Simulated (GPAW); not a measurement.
# Dielectric function and optical constants of BaF2 (Frankdicksonite)

Aim: the dielectric function of BaF2 (Frankdicksonite), and the optical constants that follow from it.

Calculated with GPAW 26.7.0; DFT, PBE, plane-wave PAW (GPAW data sets), scalar-relativistic, RPA, optical limit.

## 1. Starting point

It takes space group Fm-3m (No. 225, cubic). Conventional cell: a = 6.200 Å, b = 6.200 Å, c = 6.200 Å, α = 90.00°, β = 90.00°, γ = 90.00°. Nearest to Ba lie 8 F at 2.68 Å. Nearest to F lie 4 Ba at 2.68 Å. Farther neighbours and most contacts between anions are not listed.

## 2. Ground state

The self-consistent density comes first; it also tells whether there is a gap, which decides the occupations and the need for a Drude term.

This step: DFT, PBE, plane-wave PAW (GPAW data sets), scalar-relativistic, ground state (GPAW 26.7.0).

gs.py reads:

```python
from ase import Atoms
from ase.dft.bandgap import bandgap
from gpaw import GPAW, PW, FermiDirac

atoms = Atoms(['Ba', 'F', 'F'],
              cell=[[0.000000000000, 3.100050000000, 3.100050000000],
                    [3.100050000000, 0.000000000000, 3.100050000000],
                    [3.100050000000, 3.100050000000, 0.000000000000]],
              scaled_positions=[[0.000000000000, 0.000000000000, 0.000000000000],
                                [0.750000000000, 0.750000000000, 0.750000000000],
                                [0.250000000000, 0.250000000000, 0.250000000000]],
              pbc=[True, True, True])
atoms.calc = GPAW(mode=PW(500), xc='PBE', kpts={'size': (6, 6, 6), 'gamma': True},
                  occupations=FermiDirac(0.05), maxiter=150, txt='gs.txt')
print('energy (eV)', atoms.get_potential_energy())
print('Fermi level (eV)', atoms.calc.get_fermi_level())
print('valence electrons', atoms.calc.get_number_of_electrons())
print('gap (eV)', bandgap(atoms.calc, output=None)[0])
print('direct gap (eV)', bandgap(atoms.calc, direct=True, output=None)[0])
atoms.calc.write('gs.gpw')
```

Launch:

```
$ OMP_NUM_THREADS=1 python gs.py
```

nscf.py reads:

```python
from ase.dft.bandgap import bandgap
from gpaw import GPAW, FermiDirac

calc = GPAW('gs.gpw').fixed_density(kpts={'size': (9, 9, 9), 'gamma': True}, nbands=48, convergence={'bands': 42},
                                    occupations=FermiDirac(0.001), txt='nscf.txt')
print('gap (eV)', bandgap(calc, output=None)[0])
print('direct gap (eV)', bandgap(calc, direct=True, output=None)[0])
print('top band over the Fermi level (eV)', min(calc.get_eigenvalues(kpt=k)[41] for k in range(len(calc.get_ibz_k_points()))) - calc.get_fermi_level())
calc.write('full.gpw', mode='all')
```

df.py reads:

```python
from gpaw.response.df import DielectricFunction

df = DielectricFunction('full.gpw', frequencies={'type': 'nonlinear', 'domega0': 0.03, 'omega2': 8},
                        ecut=60,
                        eta=0.1,
                        nbands=42,
                        txt='df.txt')
for direction in ['x']:
    df.get_dielectric_function(xc='RPA', direction=direction, filename=f'df_{direction}.csv')
```

What does the calculation give for the electronic dielectric constant ε∞, mean over x, y and z (RPA); and main peak of Im epsilon, first axis?

At this level (PBE, RPA) BaF2 has ε∞ = 2.24 and n = 1.50 at 1550 nm, and Im ε peaks at 9.6 eV. On the mesh the gap is 6.78 eV and the least direct gap 6.86 eV, so on this mesh the band edges lie at different points. Local fields change the static value along x from 2.46 to 2.24 (-9 %).

| Property | Result |
| --- | --- |
| electronic dielectric constant ε∞, mean over x, y and z (by symmetry where fewer were run) (RPA) | 2.24 |
| main peak of Im epsilon, first axis | 9.64 eV |
| centre of weight of the strongest loss peak in the window, first axis | 12.9 eV |

Distinct maxima of Im ε, read by a parabola through the highest points, lie at 9.64 eV (4.0), 10.34 eV (3.4), 11.87 eV (2.6) and 21.60 eV (2.1). Excitons and phonon-assisted transitions are missing; PBE gaps are as a rule too small, which pulls the onset down and ε∞ up. Spin-orbit coupling is left out although heavy atoms are present. The sum runs over mesh points, so small or evenly spaced maxima can still be ripples of the mesh. In this version of GPAW the matrix elements of the optical limit are incomplete, which can lower ε − 1 by up to a tenth where first-row anions or d states rule, and shift it by more in d metals.

Measured cost of the runs behind these results (GPAW, PBE, BaF2, 3 atoms, cutoff 500 eV), all on 1 thread of Arm Neoverse V1, shared host:

| run | k-mesh | local-field cutoff | wall time |
| --- | --- | --- | --- |
| SCF | 6×6×6 | – | 8 s |
| states at fixed density | 9×9×9 | – | 67 s |
| dielectric function | 9×9×9 | 60 eV | 12 s |

Each time is that of one step. Some steps read the files of earlier runs, which need not all be listed here.

[Machine, clock and banner lines and Python warnings are left out of the logs.]

[Logs are printed without paths, hosts, clocks, repeated set-up lines and the standing remarks that a program may print on its own settings, such as how far it seeks lower states.]

[Hosts, paths, dates, database ids (printed as entryN), source tags and the programs' standing remarks are cut or masked in the printed files.]
